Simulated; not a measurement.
# Pt_Al in AlN (P6_3mc), charge −1, part 2 of 2

How does the lattice of AlN (P6_3mc) respond to Pt_Al at charge −1, and which states lie at the filling edge? The model is a cell of 72 host atoms with 1 Al taken out and 1 Pt put in.

Plane-wave PAW DFT, r2SCAN; relaxation and single points of a defect supercell at fixed charge in a uniform background.

So far: Set-up; Relaxation, r2SCAN.

## (3) Single point on the relaxed structure

Level of this step: plane-wave PAW DFT, r2SCAN; single point of a charged defect supercell on the structure relaxed with r2SCAN; PAW set soft_1.

Defect states can disperse in a cell of this size, so the energy is taken again at a 2×2×2 shifted mesh, on the relaxed structure. This run also reports how far each state near the gap is spread.

The sampling is now a 2×2×2 shifted mesh.

qm1.point/input.yaml

```yaml
crystal:
  checkpoint: "../qm1.relax.run"
  host: checkpoint
total_charge: -1
basis:
  ecutwfc: 500
  xc_grid: 2
hamiltonian:
  xc: r2scan
  pseudopotentials: { kind: paw, paw: { folder: soft_1 } }
kpoints:
  mp_grid: { grid: [2, 2, 2], shift: [0.5, 0.5, 0.5] }
scf:
  occupations: { method: fermi_dirac, width: 0.01 }
  max_iter: 100
output:
  forces: true
  eigenvalues: true
  charged_corrections:
    epsilon: [4.49, 4.49, 4.72]
    static_epsilon: [8.15, 8.15, 9.65]
    defect_position: [0.444444, 0.555556, 0.499602]
  eigenstates: { localisation: true }
  populations: true
  band_densities: [{ bands: [v1, v1] }, { bands: [c1, c1] }]
  write_density: true
  write_potential: true
  volumetric_format: npy
checkpoint:
  read: "../qm1.relax.run"
  write: "../qm1.point.run"
  compress: false
  write_wavefunctions: false
  write_every: 100000
```

The run is started by

```bash
dft run input.yaml --threads 4 --pin off --max-ram 7536MiB --backend cpu --events-out ev --progress --plain --runs-dir out
```

Numbers of over 12 decimals in the logs are rounded to 6 here.

What it wrote:

```text
[...]
crystal.checkpoint: the structure is that of <dir>, a `relax` run, at its step 15: its result, under r2scan at a charge of -1 e; 72 atoms read, 0 with a starting moment; crystal.structure_sha256 for this input is
[...]
Crystal: 72 atoms, lattice volume = 748.907 Å³
Basis set: ecut = 500 eV, 18913 PW (Γ), exchange–correlation on 144×144×150 points (8 copies of the dense FFT grid, shifted against one another)
Bands: 224, of which v1, the nominal top of the filled ones, is band 152 counted from 1 (151 counted from 0)
Symmetry: 1 space group operations
[...]
k-points: 4 of 8 (time reversal used)
[...]
SCF iter   7: F=-45405.743529 eV  HF=-45405.743529 eV  |F-HF|=4.56e-9  |Δ(HF+E_count)|=   1.35e-7  Δρ=2.15e-6  dr2=2.42e-8  dr2_τ=3.44e-9  ethr=3.29e-11  ⟨swp⟩=9.8  Hψ=5969  notcnv=0
SCF 1 converged in 7 iterations: F = -45405.743529 eV  dr2 = 2.42e-8
[...]
SCF converged after 7 iterations
Free energy (F): -45405.743529 eV
[...]
Internal energy: -45405.743529 eV  (E = F + TS)
E sigma→0 (E₀):  -45405.743529 eV
Fermi energy:    9.363120 eV
[...]
--- Forces (eV/Å), atoms counted from 1 ---
  atom   1  Al     0.02361646    -0.02149487    -0.02457522
  atom   2  Al    -0.02212385     0.01030463    -0.01448580
  [... 8 atoms left out ...]
  atom  11  N     -0.04321589     0.07480556    -0.03346750
  [... 1 atom left out ...]
  atom  13  Al     0.01607357    -0.02068000    -0.03117672
  [... 12 atoms left out ...]
  atom  26  Al    -0.01320879     0.02275459    -0.02528813
  [... 6 atoms left out ...]
  atom  33  Al     0.02423370    -0.01414772    -0.04086681
  atom  34  Pt     0.02513973    -0.05360380     0.01272182
  atom  35  N      0.04443007    -0.01557054     0.07022317
  [... 4 atoms left out ...]
  atom  40  N     -0.01224123     0.01681987     0.00984425
  atom  41  Al     0.02091223    -0.00629411    -0.01405259
  [... 1 atom left out ...]
  atom  43  N     -0.05232280    -0.02099937    -0.03262067
  [... 1 atom left out ...]
  atom  45  Al     0.02836303    -0.00812697    -0.00851988
  [... 27 atoms left out ...]
  max |Σ_I F_I| component: 6.69e-3 eV/Å
[...]
F Makov-Payne    = n/a  (the rows are of the electrons' constant alone; dft place-levels tells what screens the charge)
[...]
--- Band table (eV) ---
[...]
[... further k-points left out ...]
--- Löwdin populations: 72 sites ---
  site symbol       q [e]
     0     Al      1.8719
     1     Al      1.9539
  [... 8 atoms left out ...]
    10      N      6.0262
  [... 1 atom left out ...]
    12     Al      1.9145
  [... 12 atoms left out ...]
    25     Al      1.9091
  [... 6 atoms left out ...]
    32     Al      1.8869
    33     Pt     17.1664
    34      N      5.9538
  [... 4 atoms left out ...]
    39      N      5.9425
    40     Al      1.8938
  [... 1 atom left out ...]
    42      N      6.1301
  [... 1 atom left out ...]
    44     Al      1.8724
  [... 27 atoms left out ...]
  spilling = 0.008414 (of n_electrons = 304.000000)
--- Band densities, each state counted as filled ---
  window                                       electrons  max residual (eV)  cut levels
  bands: [v1, v1]                               2.000000             1.3e-9           0
  bands: [c1, c1]                               2.000000             6.2e-5           0
```

Wall time 87 s (4 threads of Arm Neoverse V1, shared host); peak memory 4.1 GiB; 5.4 min of CPU time.

Under r2SCAN at a 2×2×2 shifted mesh the largest force component on this structure is 0.09 eV/Å.

States next to the filling edge at the first k-point, on the run's own zero (eigenstates.tsv). The participation number counts the atoms that a state is spread over, of 72; bands count from 0.

| spin | band | energy (eV) | occupation | participation | largest share on | share |
| --- | --- | --- | --- | --- | --- | --- |
| both | 146 | 6.881 | 2.00 | 24.2 | N43 | 0.14 |
| both | 147 | 6.960 | 2.00 | 30.6 | N43 | 0.09 |
| both | 148 | 7.623 | 2.00 | 3.0 | Pt34 | 0.56 |
| both | 149 | 8.019 | 2.00 | 3.8 | Pt34 | 0.48 |
| both | 150 | 8.855 | 2.00 | 4.4 | Pt34 | 0.44 |
| both | 151 | 8.908 | 2.00 | 4.7 | Pt34 | 0.36 |
| both | 152 | 9.602 | 0.00 | 4.3 | Pt34 | 0.44 |
| both | 153 | 13.129 | 0.00 | 65.8 | Pt34 | 0.02 |
| both | 154 | 13.223 | 0.00 | 64.5 | Al38 | 0.03 |
| both | 155 | 13.304 | 0.00 | 66.4 | Pt34 | 0.03 |
| both | 156 | 13.423 | 0.00 | 59.9 | Al22 | 0.03 |

Under r2SCAN at the first k-point of a 2×2×2 shifted mesh, the highest filled state is spread over 5 of 72 atoms, and the lowest empty one, 0.69 eV above it, is spread over 4 of 72 atoms.

Valence electrons by atom (Löwdin), nearest atoms first, with the excess over far atoms of the same element, which can also hold differences between inequivalent host sites (the log counts sites from 0):

| atom | distance from the centre (Å) | electrons | excess |
| --- | --- | --- | --- |
| Pt34 | 0.46 | 17.166 | - |
| N35 | 2.00 | 5.954 | -0.122 |
| N40 | 2.05 | 5.943 | -0.133 |
| N43 | 2.11 | 6.130 | 0.054 |
| N11 | 2.31 | 6.026 | -0.050 |
| Al13 | 3.03 | 1.914 | 0.043 |
| Al33 | 3.05 | 1.887 | 0.016 |
| Al45 | 3.05 | 1.872 | 0.001 |

Smooth density of the highest filled band in the ac plane at fractional y = 0.556, through the centre, with atoms of Al and N and Pt within 0.45 Å of it.

Values in Å⁻³, 13 rows by 16 columns, each cell a mean:
```
0.00 0.00 0.00 0.00 0.00 0.00 0.00 0.00 0.00 0.00 0.00 0.00 0.00 0.00 0.00 0.00
0.00 0.00 0.00 0.00 0.00 0.00 0.00 0.00 0.00 0.00 0.00 0.00 0.00 0.00 0.00 0.00
0.00 0.00 0.00 0.00 0.00 0.00 0.00 0.01 0.01 0.00 0.00 0.00 0.00 0.00 0.00 0.00
0.00 0.00 0.00 0.00 0.00 0.00 0.01 0.03 0.01 0.00 0.00 0.00 0.00 0.00 0.00 0.00
0.00 0.00 0.00 0.00 0.00 0.00 0.01 0.02 0.01 0.00 0.00 0.00 0.00 0.00 0.00 0.00
0.00 0.00 0.00 0.00 0.00 0.02 0.04 0.03 0.01 0.00 0.00 0.00 0.00 0.00 0.00 0.00
0.00 0.00 0.00 0.00 0.00 0.01 0.21 0.24 0.01 0.00 0.00 0.00 0.00 0.00 0.00 0.00
0.00 0.00 0.01 0.01 0.01 0.00 0.01 0.02 0.00 0.00 0.01 0.00 0.00 0.00 0.00 0.00
0.00 0.00 0.00 0.01 0.01 0.00 0.00 0.00 0.00 0.00 0.00 0.00 0.00 0.00 0.00 0.00
0.00 0.00 0.00 0.00 0.00 0.00 0.00 0.00 0.00 0.00 0.00 0.00 0.00 0.00 0.00 0.00
0.00 0.00 0.00 0.00 0.00 0.00 0.00 0.00 0.00 0.00 0.00 0.00 0.00 0.00 0.00 0.00
0.00 0.00 0.00 0.00 0.00 0.00 0.00 0.00 0.00 0.00 0.00 0.00 0.00 0.00 0.00 0.00
0.00 0.00 0.00 0.00 0.00 0.00 0.00 0.00 0.00 0.00 0.00 0.00 0.00 0.00 0.00 0.00
```
Columns run along a (9.3 Å), rows up along c (10.0 Å). Atoms in or near the plane, at fractional coordinates: Al at (0.11, 0.50), N at (0.11, 0.18), Al at (0.11, 0.00), N at (0.11, 0.69), Pt at (0.40, 0.50), N at (0.45, 0.19), Al at (0.45, 0.00), N at (0.45, 0.71), Al at (0.78, 0.50), N at (0.78, 0.19), Al at (0.78, 0.00), N at (0.78, 0.69).

Smooth density of the lowest empty band in the ac plane at fractional y = 0.556, through the centre, with atoms of Al and N and Pt within 0.45 Å of it.

Values in Å⁻³, 13 rows by 16 columns, each cell a mean:
```
0.00 0.00 0.00 0.00 0.00 0.00 0.00 0.00 0.00 0.00 0.00 0.00 0.00 0.00 0.00 0.00
0.00 0.00 0.00 0.00 0.00 0.00 0.01 0.01 0.00 0.00 0.00 0.00 0.00 0.00 0.00 0.00
0.00 0.00 0.00 0.00 0.00 0.01 0.04 0.07 0.02 0.00 0.00 0.00 0.00 0.00 0.00 0.00
0.00 0.00 0.01 0.00 0.00 0.00 0.04 0.18 0.03 0.00 0.00 0.00 0.00 0.00 0.00 0.00
0.00 0.00 0.00 0.00 0.01 0.02 0.04 0.16 0.05 0.01 0.00 0.00 0.00 0.00 0.00 0.00
0.00 0.00 0.00 0.00 0.04 0.10 0.13 0.17 0.00 0.00 0.00 0.00 0.00 0.00 0.00 0.00
0.00 0.00 0.00 0.00 0.03 0.18 0.10 0.08 0.04 0.01 0.02 0.00 0.00 0.00 0.00 0.00
0.00 0.00 0.00 0.00 0.00 0.01 0.10 0.05 0.01 0.01 0.01 0.00 0.00 0.00 0.00 0.00
0.00 0.00 0.00 0.00 0.00 0.00 0.02 0.01 0.01 0.00 0.00 0.00 0.00 0.00 0.00 0.00
0.00 0.00 0.00 0.00 0.00 0.00 0.01 0.02 0.00 0.00 0.00 0.00 0.00 0.00 0.00 0.00
0.00 0.00 0.00 0.00 0.00 0.00 0.01 0.03 0.00 0.00 0.00 0.00 0.01 0.00 0.00 0.00
0.00 0.00 0.00 0.00 0.00 0.00 0.01 0.01 0.00 0.00 0.00 0.00 0.00 0.00 0.00 0.00
0.00 0.00 0.00 0.00 0.00 0.00 0.00 0.00 0.00 0.00 0.00 0.00 0.00 0.00 0.00 0.00
```
Columns run along a (9.3 Å), rows up along c (10.0 Å). Atoms in or near the plane, at fractional coordinates: Al at (0.11, 0.50), N at (0.11, 0.18), Al at (0.11, 0.00), N at (0.11, 0.69), Pt at (0.40, 0.50), N at (0.45, 0.19), Al at (0.45, 0.00), N at (0.45, 0.71), Al at (0.78, 0.50), N at (0.78, 0.19), Al at (0.78, 0.00), N at (0.78, 0.69).

Electrostatic potential energy in the ac plane at fractional y = 0.556, through the centre, with atoms of Al and N and Pt within 0.45 Å of it. With pseudopotentials it is smooth inside the atoms' cores, unlike the true potential.

Values in eV, 13 rows by 16 columns, each cell a mean:
```
  0   0  -1   2   9   5  -2   1  -2   8   8  -2   1  -3   6   9
  9   6   6   9  10  10   7   6   9  10  10   8   6   8  10  10
  7   9   9   8   3   6   8   5   8   4   4   8   9   9   5   2
  4 -23 -22   4   1   4 -12 -35  -9   4   3  -2 -29 -14   4   1
  7 -16 -16   8   9   9   0 -13   4  10  10   3 -20  -6   9   9
  2  -2  -2   6  10   0 -21 -19   5  11   9   0  -1  -2   7   9
 -3   8   3   1   8 -12 -39 -37  -3  11   8  -3   9   0   4   8
  5  -1   0   8  11   7  -6  -4   9  11  10   5  -1   2   9  10
  9  10  11  10   8   9  11  11  10   7   8  10  10  10   8   7
  5  -1   2   5  -2   4   2  -5   5  -1   0   4  -6   2   2  -2
  2 -33 -27   5   4   6 -20 -35  -3   6   6  -6 -37 -16   7   5
  8  -5  -2   8  10   9   1  -5   6  10  10   5  -5   2   9  10
 -1   3   1   0   9   4  -1   5  -3   8   8  -3   6  -2   4   9
```
Columns run along a (9.3 Å; values clipped at the 3rd and 97th percentile), rows up along c (10.0 Å). Atoms in or near the plane, at fractional coordinates: Al at (0.11, 0.50), N at (0.11, 0.18), Al at (0.11, 0.00), N at (0.11, 0.69), Pt at (0.40, 0.50), N at (0.45, 0.19), Al at (0.45, 0.00), N at (0.45, 0.71), Al at (0.78, 0.50), N at (0.78, 0.19), Al at (0.78, 0.00), N at (0.78, 0.69).

From the caveats of place-levels on the r2SCAN run of this state at a 2×2×2 shifted mesh, each cut to its opening words:

- charge −1: it parts from the run at its places by a charge that spreads by about 2.3 Å along one vector (1.4 Å or more is wide), by its potential at epsilon [4.49, 4.49, [...]

## (4) Outcome

| Item | Value |
| --- | --- |
| charge | −1 |
| total moment | none, the run has no spin polarisation |
| energy over the lowest state of this charge, uncorrected | 0.24 eV |
| energy gained in the first finished relaxation of this state as set up | 4.97 eV, from the randomly displaced start |
| largest displacement from the ideal sites | 0.47 Å |
| neighbours of Pt34 | N 1.98, N 2.07, N 2.08, N 2.51, Al 2.63, Al 2.80, Al 2.86 Å |
| correction by place-levels, image charge and alignment (r2SCAN) | -0.08 eV |
| move of Pt34 off its site | 0.47 Å |
| highest filled state at the first k-point | spread over 5 of 72 atoms |
| lowest empty state at the first k-point | 0.69 eV above it, spread over 4 of 72 atoms |

What this shows: At charge −1 the cell relaxes by 4.97 eV from its start (a figure that depends in part on that start) in its first finished relaxation; after the last one (r2SCAN) atoms stand up to 0.47 Å from the ideal sites; at the first k-point the highest filled state is spread over 5 of 72 atoms and the lowest empty one lies 0.69 eV above it. place-levels (r2SCAN) holds charge −1 at 2 μB (lowest) and 0 μB (0.23 eV over the lowest), and puts (0/−1) at 2.25 eV above the valence top, with a gap of 4.88 eV. Another run of this charge, with another spin or start, lies 0.24 eV lower under r2SCAN at a 2×2×2 shifted mesh, so this is not the ground state. The energy fell by 4.972 eV from the randomly displaced start; against the sites as typed, Pt34 ends farthest off, by 0.47 Å, once the mean shift is taken out. What this leaves open: r2SCAN makes the gap too small and tends to spread out bound carriers; spin–orbit coupling, which can matter with heavy atoms, is left out.

[Logs are printed without paths, hosts, clocks, repeated set-up lines and the standing remarks that a program may print on its own settings, such as how far it seeks lower states.]

[Hosts, paths, dates, database ids (printed as entryN), source tags and the programs' standing remarks are cut or masked in the printed files.]

[A defect's name tells the site on which it was built; relaxed atoms can leave that site.]

[For some hosts the program warned that the k-mesh of the response run may be too coarse for force constants and the static dielectric constant; such warnings are not shown here.]
